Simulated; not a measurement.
# BiTe3As (model structure): convergence and level of theory in optics

Settings are changed, step by step, from a base run on BiTe3As (model structure). The cell was made here by substitution or stacking, whether or not such a phase is known. It was built so: 1 of the 2 Bi atoms of the cell replaced by As in the R-3m structure of Bi2Te3.

Calculated with an electronic-structure code; DFT, PBE, plane-wave PAW, default files, scalar-relativistic, independent-particle optical response without local fields.

This is a report of a sequence of runs, with most program output left out.

## Step 1: Set-up

The structure is trigonal, space group R3m (No. 160). The conventional cell has a = 4.225 Å, b = 4.225 Å, c = 29.376 Å, α = 90.00°, β = 90.00°, γ = 120.00°. Nearest to Bi lie 6 Te at 2.96 to 3.13 Å. Nearest to Te lie 3 Bi at 2.96 Å. Nearest to Te lie 3 As at 2.96 Å. Te has 3 As at 3.13 Å and 3 Bi at 3.13 Å nearest. Nearest to As lie 6 Te at 2.96 to 3.13 Å. 1 of the 2 Bi atoms of the cell replaced by As in the R-3m structure of Bi2Te3. Farther neighbours and most contacts between anions are not listed.

## Step 2: Relaxation

Spectra hang on bond lengths, so the cell is first brought to its minimum.

This step: DFT, PBE, plane-wave PAW, default files, scalar-relativistic, relaxation.

Input file input.yaml:

```yaml
crystal:
  lattice:
    - [2.11238408, 1.21958552, 9.79197103]
    - [-2.11238408, 1.21958552, 9.79197103]
    - [0.0, -2.43917104, 9.79197103]
  atoms:
    - { symbol: Bi, position: [0.4, 0.4, 0.4] }
    - { symbol: Te, position: [0.7905, 0.7905, 0.7905] }
    - { symbol: Te, position: [0.2095, 0.2095, 0.2095] }
    - { symbol: Te, position: [0.0, 0.0, 0.0] }
    - { symbol: As, position: [0.6, 0.6, 0.6] }
kpoints:
  mp_grid: { grid: [6, 6, 6] }
scf:
  occupations: { method: fermi_dirac, width: 0.05 }
hamiltonian:
  xc: pbe
  pseudopotentials: { kind: paw }
output:
  forces: true
  stress: true
relax:
  f_tol: 0.02
  max_steps: 50
  cell: {}
```

The run is started by

```bash
dft run input.yaml --threads 4 --pin off --max-ram 8192MiB --backend cpu --events-out ev --progress --plain --runs-dir out
```

It took 28 s on 4 threads of Intel Xeon Platinum 8375C at 2.90GHz (Ice Lake), shared host; peak memory 0.67 GiB.

Relaxation path:

| step | energy less that of the first step (eV) | largest force component (eV/Å) | pressure (GPa) | volume (Å³) |
| --- | --- | --- | --- | --- |
| 1 | 0.0000 | 1.0968 | 2.90 | 151.36 |
| 2 | -0.2861 | 0.5805 | -0.49 | 158.38 |
| 3 | -0.3178 | 0.1748 | -0.06 | 158.38 |
| 4 | -0.3331 | 0.1350 | -0.10 | 159.66 |
| 5 | -0.3412 | 0.0401 | -0.11 | 161.53 |
| 6 | -0.3428 | 0.0302 | 0.05 | 161.82 |
| 7 | -0.3432 | 0.0056 | 0.02 | 162.68 |
| 8* | -0.3449 | 0.0056 | 0.01 | 162.68 |

Relaxation steps marked * repeat the geometry before them on a plane-wave basis chosen anew for their cell, so energy and pressure can jump there.

The run keeps the 6 symmetry operations that it works with, so distortions that break them were not tested.

| conventional cell, symmetrised | before | after | change |
| --- | --- | --- | --- |
| a (Å) | 4.225 | 4.268 | +1.0 % |
| b (Å) | 4.225 | 4.268 | +1.0 % |
| c (Å) | 29.376 | 30.939 | +5.3 % |
| volume (Å³/atom) | 30.27 | 32.54 | +7.5 % |

The atoms that moved most (Å, as changes of fractional coordinates times the final cell):

| atom | dx | dy | dz | length |
| --- | --- | --- | --- | --- |
| Te3 | 0.000 | 0.000 | 0.340 | 0.340 |
| Te4 | 0.000 | 0.000 | -0.210 | 0.210 |
| Bi1 | 0.000 | 0.000 | -0.131 | 0.131 |
| As5 | 0.000 | 0.000 | 0.072 | 0.072 |
| Te2 | 0.000 | 0.000 | -0.071 | 0.071 |

Final coordinates:

```xyz
5
Lattice="2.1339 1.2320 10.3131 -2.1339 1.2320 10.3131 0.0000 -2.4640 10.3131" Properties=species:S:1:pos:R:3 pbc="T T T"
Bi    0.0000    0.0000   12.2446
Te    0.0000    0.0000   24.3866
Te    0.0000    0.0000    6.8221
Te    0.0000    0.0000   -0.2101
As    0.0000    0.0000   18.6353
```

The relaxation ends with a largest force component of 0.0056 eV/Å and a pressure of 0.01 GPa.

## Step 3: Spectrum

The spectrum is a sum over vertical transitions between filled and empty bands at the fixed density, so many empty bands are needed.

This step: DFT, PBE, plane-wave PAW, default files, scalar-relativistic, independent-particle optical response without local fields.

Input file input.yaml:

```yaml
crystal:
  lattice:
    - [2.1339037051, 1.2320098786, 10.313094664]
    - [-2.1339037051, 1.2320098786, 10.313094664]
    - [0.0, -2.4640197572, 10.313094664]
  atoms:
    - { symbol: Bi, position: [0.3957633606, 0.3957633606, 0.3957633606] }
    - { symbol: Te, position: [0.7882086075, 0.7882086075, 0.7882086075] }
    - { symbol: Te, position: [0.2204996769, 0.2204996769, 0.2204996769] }
    - { symbol: Te, position: [-0.006790888, -0.006790888, -0.006790888] }
    - { symbol: As, position: [0.602319243, 0.602319243, 0.602319243] }
kpoints:
  mp_grid: { grid: [6, 6, 6] }
scf:
  occupations: { method: fixed }
hamiltonian:
  xc: pbe
  pseudopotentials: { kind: paw }
output:
  optics:
    e_range: [0, 22]
    de: 0.05
    sigma: 0.1
    nscf_kmesh: { grid: [10, 10, 10] }
    bands: { spectra_wanted_up_to: 22 }
```

Elapsed: 4.6 min, on 4 threads; peak memory 4.2 GiB; 17 min of CPU time.

This step gave:

* electronic dielectric constant ε∞, mean over x, y and z (by symmetry where fewer were run): 43.36
* absorption onset, first axis (α over 10⁴ cm⁻¹, or the direct gap if that lies higher): 0.5658 eV
* main peak of Im epsilon, first axis: 1.607 eV
* centre of weight of the strongest loss peak in the window: 16.41 eV
* photocurrent from vertical transitions in a film 500 nm thick on a perfect mirror (two passes), AM1.5G, no front reflection, all carriers collected: 64.54 mA/cm²
* least direct gap on the mesh: 0.3960 eV
* bands summed: 124
* spectra valid up to: 29.73 eV
* program's estimate of the k-sum error in Im epsilon: 0.31 %
* electrons in the f-sum: 56.37

The Im ε has structure finer than the step of the table below, so its rows give means over 1 eV, whole bins alone (the curve runs from 0 to 22 eV). Peaks (eV: height): E ∥ x or y 1.6: 85.3; E ∥ z 1.8: 88.3.

The Im ε by photon energy; means over each step:

| photon energy (eV) | E ∥ x or y | E ∥ z |
| --- | --- | --- |
| 1 | 37.9 | 20.7 |
| 2 | 55.2 | 63.3 |
| 3 | 9.36 | 13.3 |
| 4 | 3.10 | 3.60 |
| 5 | 2.76 | 1.42 |
| 6 | 3.33 | 1.73 |
| 7 | 4.97 | 4.96 |
| 8 | 3.50 | 4.41 |
| 9 | 1.97 | 2.31 |
| 10 | 1.41 | 1.41 |
| 11 | 1.08 | 1.02 |
| 12 | 0.877 | 0.818 |
| 13 | 0.736 | 0.693 |
| 14 | 0.654 | 0.600 |
| 15 | 0.550 | 0.519 |
| 16 | 0.275 | 0.301 |
| 17 | 0.219 | 0.197 |
| 18 | 0.210 | 0.188 |
| 19 | 0.173 | 0.166 |
| 20 | 0.148 | 0.136 |
| 21 | 0.117 | 0.110 |

## Step 4: Sum at the mesh points, 9×9×9

Without k·p interpolation the sum runs over the mesh points alone, as most programs do it; it is cheaper and noisier.

input.yaml, as its differences from that of step 3:

```diff
@@ -23,3 +23,4 @@
     sigma: 0.1
-    nscf_kmesh: { grid: [10, 10, 10] }
+    nscf_kmesh: { grid: [9, 9, 9] }
+    kdotp_interpolation: "off"
     bands: { spectra_wanted_up_to: 22 }
```

Elapsed: 56 s, on 4 threads; peak memory 2 GiB; 3.6 min of CPU time.

Read-outs, printed or worked out from the files:

- electronic dielectric constant ε∞, mean over x, y and z (by symmetry where fewer were run): 44.30
- bands summed: 123
- spectra valid up to: 29.70 eV
- electrons in the f-sum: 56.04

The sum runs over mesh points 0.19 Å⁻¹ apart with no interpolation, so peaks are partly noise of the mesh and static values carry its error.

The runs together, line E ∥ x or y. The Im ε, E ∥ x or y by photon energy; read off at these points:

| photon energy (eV) | base run | sum at the mesh points, 9×9×9 |
| --- | --- | --- |
| 0.00 | 0 | 0 |
| 0.50 | 0.976 | 1.34 |
| 1.00 | 33.9 | 44.2 |
| 1.50 | 83.7 | 98.7 |
| 1.60 | 85.3 | 86.5 |
| 2.00 | 56.5 | 60.5 |
| 2.50 | 18.4 | 17.9 |
| 3.00 | 8.45 | 8.01 |
| 3.50 | 4.29 | 4.63 |
| 4.00 | 3.01 | 3.02 |
| 4.50 | 2.56 | 2.76 |
| 5.00 | 2.66 | 2.11 |
| 5.50 | 2.73 | 2.76 |
| 6.00 | 3.38 | 3.45 |
| 6.50 | 4.69 | 4.55 |
| 7.00 | 5.01 | 4.18 |
| 7.50 | 4.91 | 5.82 |
| 8.00 | 3.55 | 3.28 |
| 8.50 | 2.54 | 2.52 |
| 9.00 | 1.90 | 1.81 |
| 9.50 | 1.60 | 1.85 |
| 10.00 | 1.40 | 1.31 |
| 10.50 | 1.26 | 1.32 |
| 11.00 | 1.06 | 0.963 |
| 11.50 | 0.953 | 1.04 |
| 12.00 | 0.858 | 0.821 |
| 12.50 | 0.794 | 0.884 |
| 13.00 | 0.735 | 0.774 |
| 13.50 | 0.692 | 0.639 |
| 14.00 | 0.600 | 0.613 |
| 14.50 | 0.621 | 0.618 |
| 15.00 | 0.529 | 0.501 |
| 15.50 | 0.414 | 0.413 |
| 16.00 | 0.261 | 0.276 |
| 16.50 | 0.224 | 0.227 |
| 17.00 | 0.216 | 0.219 |
| 17.50 | 0.225 | 0.243 |
| 18.00 | 0.212 | 0.220 |
| 18.50 | 0.187 | 0.191 |
| 19.00 | 0.173 | 0.172 |
| 19.50 | 0.159 | 0.157 |
| 20.00 | 0.150 | 0.155 |
| 20.50 | 0.132 | 0.136 |
| 21.00 | 0.116 | 0.114 |
| 21.50 | 0.105 | 0.108 |
| 22.00 | 0.0994 | 0.0965 |

ε∞ goes from 43.4 to 44.3, the least direct gap stays at 0.396 eV and the centre of weight of the strongest loss peak stays at 16.4 eV, in 20 % of the base run's time.

## Step 5: Norm-conserving files

Norm-conserving potentials need a higher cutoff and treat the core region otherwise than PAW, so they check the potentials.

This step: DFT, PBE, plane waves, norm-conserving files, scalar-relativistic, independent-particle optical response without local fields.

input.yaml, as its differences from that of step 4:

```diff
@@ -17,3 +17,3 @@
   xc: pbe
-  pseudopotentials: { kind: paw }
+  pseudopotentials: { kind: nc }
 output:
@@ -23,4 +23,3 @@
     sigma: 0.1
-    nscf_kmesh: { grid: [9, 9, 9] }
-    kdotp_interpolation: "off"
+    nscf_kmesh: { grid: [10, 10, 10] }
     bands: { spectra_wanted_up_to: 22 }
```

It took 18 min on 4 threads; peak memory 5.8 GiB.

Read-outs, printed or worked out from the files:

| Item | Value |
| --- | --- |
| electronic dielectric constant ε∞, mean over x, y and z (by symmetry where fewer were run) | 43.40 |
| absorption onset, first axis (α over 10⁴ cm⁻¹, or the direct gap if that lies higher) | 0.5678 eV |
| centre of weight of the strongest loss peak in the window | 16.36 eV |
| photocurrent from vertical transitions in a film 500 nm thick on a perfect mirror (two passes), AM1.5G, no front reflection, all carriers collected | 64.48 mA/cm² |
| least direct gap on the mesh | 0.3970 eV |
| bands summed | 124 |
| spectra valid up to | 29.74 eV |
| program's estimate of the k-sum error in Im epsilon | 0.33 % |
| electrons in the f-sum | 57.05 |

The runs together, line E ∥ x or y. Im ε, E ∥ x or y against photon energy; read off at these points:

| photon energy (eV) | base run | norm-conserving files |
| --- | --- | --- |
| 0.00 | 0 | 0 |
| 0.50 | 0.976 | 0.939 |
| 1.00 | 33.9 | 33.8 |
| 1.50 | 83.7 | 83.9 |
| 1.60 | 85.3 | 85.4 |
| 2.00 | 56.5 | 56.5 |
| 2.50 | 18.4 | 18.4 |
| 3.00 | 8.45 | 8.46 |
| 3.50 | 4.29 | 4.30 |
| 4.00 | 3.01 | 3.01 |
| 4.50 | 2.56 | 2.56 |
| 5.00 | 2.66 | 2.67 |
| 5.50 | 2.73 | 2.73 |
| 6.00 | 3.38 | 3.40 |
| 6.50 | 4.69 | 4.70 |
| 7.00 | 5.01 | 5.02 |
| 7.50 | 4.91 | 4.90 |
| 8.00 | 3.55 | 3.54 |
| 8.50 | 2.54 | 2.54 |
| 9.00 | 1.90 | 1.90 |
| 9.50 | 1.60 | 1.60 |
| 10.00 | 1.40 | 1.40 |
| 10.50 | 1.26 | 1.25 |
| 11.00 | 1.06 | 1.06 |
| 11.50 | 0.953 | 0.950 |
| 12.00 | 0.858 | 0.854 |
| 12.50 | 0.794 | 0.792 |
| 13.00 | 0.735 | 0.733 |
| 13.50 | 0.692 | 0.690 |
| 14.00 | 0.600 | 0.598 |
| 14.50 | 0.621 | 0.618 |
| 15.00 | 0.529 | 0.530 |
| 15.50 | 0.414 | 0.417 |
| 16.00 | 0.261 | 0.261 |
| 16.50 | 0.224 | 0.223 |
| 17.00 | 0.216 | 0.215 |
| 17.50 | 0.225 | 0.224 |
| 18.00 | 0.212 | 0.211 |
| 18.50 | 0.187 | 0.186 |
| 19.00 | 0.173 | 0.172 |
| 19.50 | 0.159 | 0.158 |
| 20.00 | 0.150 | 0.149 |
| 20.50 | 0.132 | 0.132 |
| 21.00 | 0.116 | 0.116 |
| 21.50 | 0.105 | 0.104 |
| 22.00 | 0.0994 | 0.0985 |

ε∞ stays at 43.4, the least direct gap goes from 0.396 to 0.397 eV, the onset goes from 0.566 to 0.568 eV and the main peak stays at 1.61 eV, at 4.0 times the base run's time.

## Step 6: All-electron LAPW

The same functional with all electrons and no frozen core.

This step: DFT, PBE, all-electron LAPW, scalar-relativistic, independent-particle optical response without local fields.

input.yaml, as its differences from that of step 5:

```diff
@@ -17,3 +17,3 @@
   xc: pbe
-  pseudopotentials: { kind: nc }
+  pseudopotentials: { kind: all_electron, lapw: {} }
 output:
```

The job ended after 3.5 min (4 threads; peak memory 2.3 GiB).

This step gave:

| Item | Value |
| --- | --- |
| electronic dielectric constant ε∞, mean over x, y and z (by symmetry where fewer were run) | 43.80 |
| centre of weight of the strongest loss peak in the window | 16.54 eV |
| least direct gap on the mesh | 0.3964 eV |
| bands summed | 167 |
| spectra valid up to | 34.13 eV |
| electrons in the f-sum | 63.87 |

The sum runs over mesh points 0.17 Å⁻¹ apart with no interpolation, so peaks are partly noise of the mesh and static values carry its error.

The Im ε, E ∥ x or y has structure finer than the step of the table below, so its rows give means over 1 eV, whole bins alone (the curve runs from 0 to 22 eV). Peaks (eV: height): base run 1.6: 85.3; all-electron LAPW 1.4: 93.2.

The runs together, line E ∥ x or y. Im ε, E ∥ x or y against photon energy; means over each step:

| photon energy (eV) | base run | all-electron LAPW |
| --- | --- | --- |
| 1 | 37.9 | 38.4 |
| 2 | 55.2 | 54.3 |
| 3 | 9.36 | 9.54 |
| 4 | 3.10 | 3.10 |
| 5 | 2.76 | 2.79 |
| 6 | 3.33 | 3.40 |
| 7 | 4.97 | 4.99 |
| 8 | 3.50 | 3.37 |
| 9 | 1.97 | 2.01 |
| 10 | 1.41 | 1.39 |
| 11 | 1.08 | 1.09 |
| 12 | 0.877 | 0.868 |
| 13 | 0.736 | 0.735 |
| 14 | 0.654 | 0.650 |
| 15 | 0.550 | 0.550 |
| 16 | 0.275 | 0.282 |
| 17 | 0.219 | 0.211 |
| 18 | 0.210 | 0.215 |
| 19 | 0.173 | 0.170 |
| 20 | 0.148 | 0.148 |
| 21 | 0.117 | 0.117 |

ε∞ goes from 43.4 to 43.8, the least direct gap stays at 0.396 eV and the centre of weight of the strongest loss peak goes from 16.4 to 16.5 eV, in 75 % of the base run's time. This run lacks the estimate for the higher bands; the summed bands alone gave 43.3 in the other. Part of this change is the error of a sum at mesh points without interpolation, not the method.

## Step 7: The ladder

Times are for 4 threads of Intel Xeon Platinum 8375C at 2.90GHz (Ice Lake), shared host. The runs compared:

| no. | run | electronic dielectric constant ε∞, mean over x, y and z (by symmetry where fewer were run) | centre of weight of the strongest loss peak in the window (eV) | least direct gap on the mesh (eV) | time | memory (GiB) |
| --- | --- | --- | --- | --- | --- | --- |
| 1 | spectrum | 43.36 | 16.41 | 0.3960 | 4.6 min | 4.2 |
| 2 | sum at the mesh points, 9×9×9 (k not converged) | 44.30 | 16.41 | 0.3960 | 56 s | 2.0 |
| 3 | norm-conserving files | 43.40 | 16.36 | 0.3970 | 18 min | 5.8 |
| 4 | all-electron LAPW (k not converged) | 43.80 | 16.54 | 0.3964 | 3.5 min | 2.3 |

## Step 8: What came out

```yaml
electronic_dielectric_constant_eps_infinity_mean_over_x_y_and_z_by_symmetry_where_fewer_were_run_independent_particles: 43.4
absorption_onset_first_axis_alpha_over_1e4_cm_minus1_or_the_direct_gap_if_that_lies_higher: 0.566 eV
main_peak_of_im_epsilon_first_axis: 1.61 eV
centre_of_weight_of_the_strongest_loss_peak_in_the_window_first_axis: 16.4 eV
photocurrent_from_vertical_transitions_in_a_film_500_nm_thick_on_a_perfect_mirror_two_passes_am1p5g_no_front_reflection_all_carriers_collected: 64.5 mA/cm²
```

In words: ε∞ moves most in “sum at the mesh points, 9×9×9” (+2 %) and “all-electron LAPW” (+1 %, partly through the sum over k). It changes by under 1 % in “norm-conserving files”. The absorption coefficient passes 10⁴ cm⁻¹ at 0.57 eV, in the infrared, so it absorbs across the visible. Across the runs of step 7 the electronic dielectric constant ε∞, mean over x, y and z (by symmetry where fewer were run) runs from 43.4 (spectrum) to 44.3 (sum at the mesh points, 9×9×9 (k not converged)), while the wall time spans a factor of 20. Excitons and phonon-assisted transitions are missing, and so are local fields; PBE gaps are as a rule too small, which pulls the onset down and ε∞ up, while the missing spin-orbit coupling works the other way with such heavy atoms. In the base run ε includes the program's bounded estimate of what the bands above those summed add. Spin-orbit coupling is left out although heavy atoms are present.

[Logs are printed without paths, hosts, clocks, repeated set-up lines and the standing remarks that a program may print on its own settings, such as how far it seeks lower states.]

[Hosts, paths, dates, database ids (printed as entryN), source tags and the programs' standing remarks are cut or masked in the printed files.]
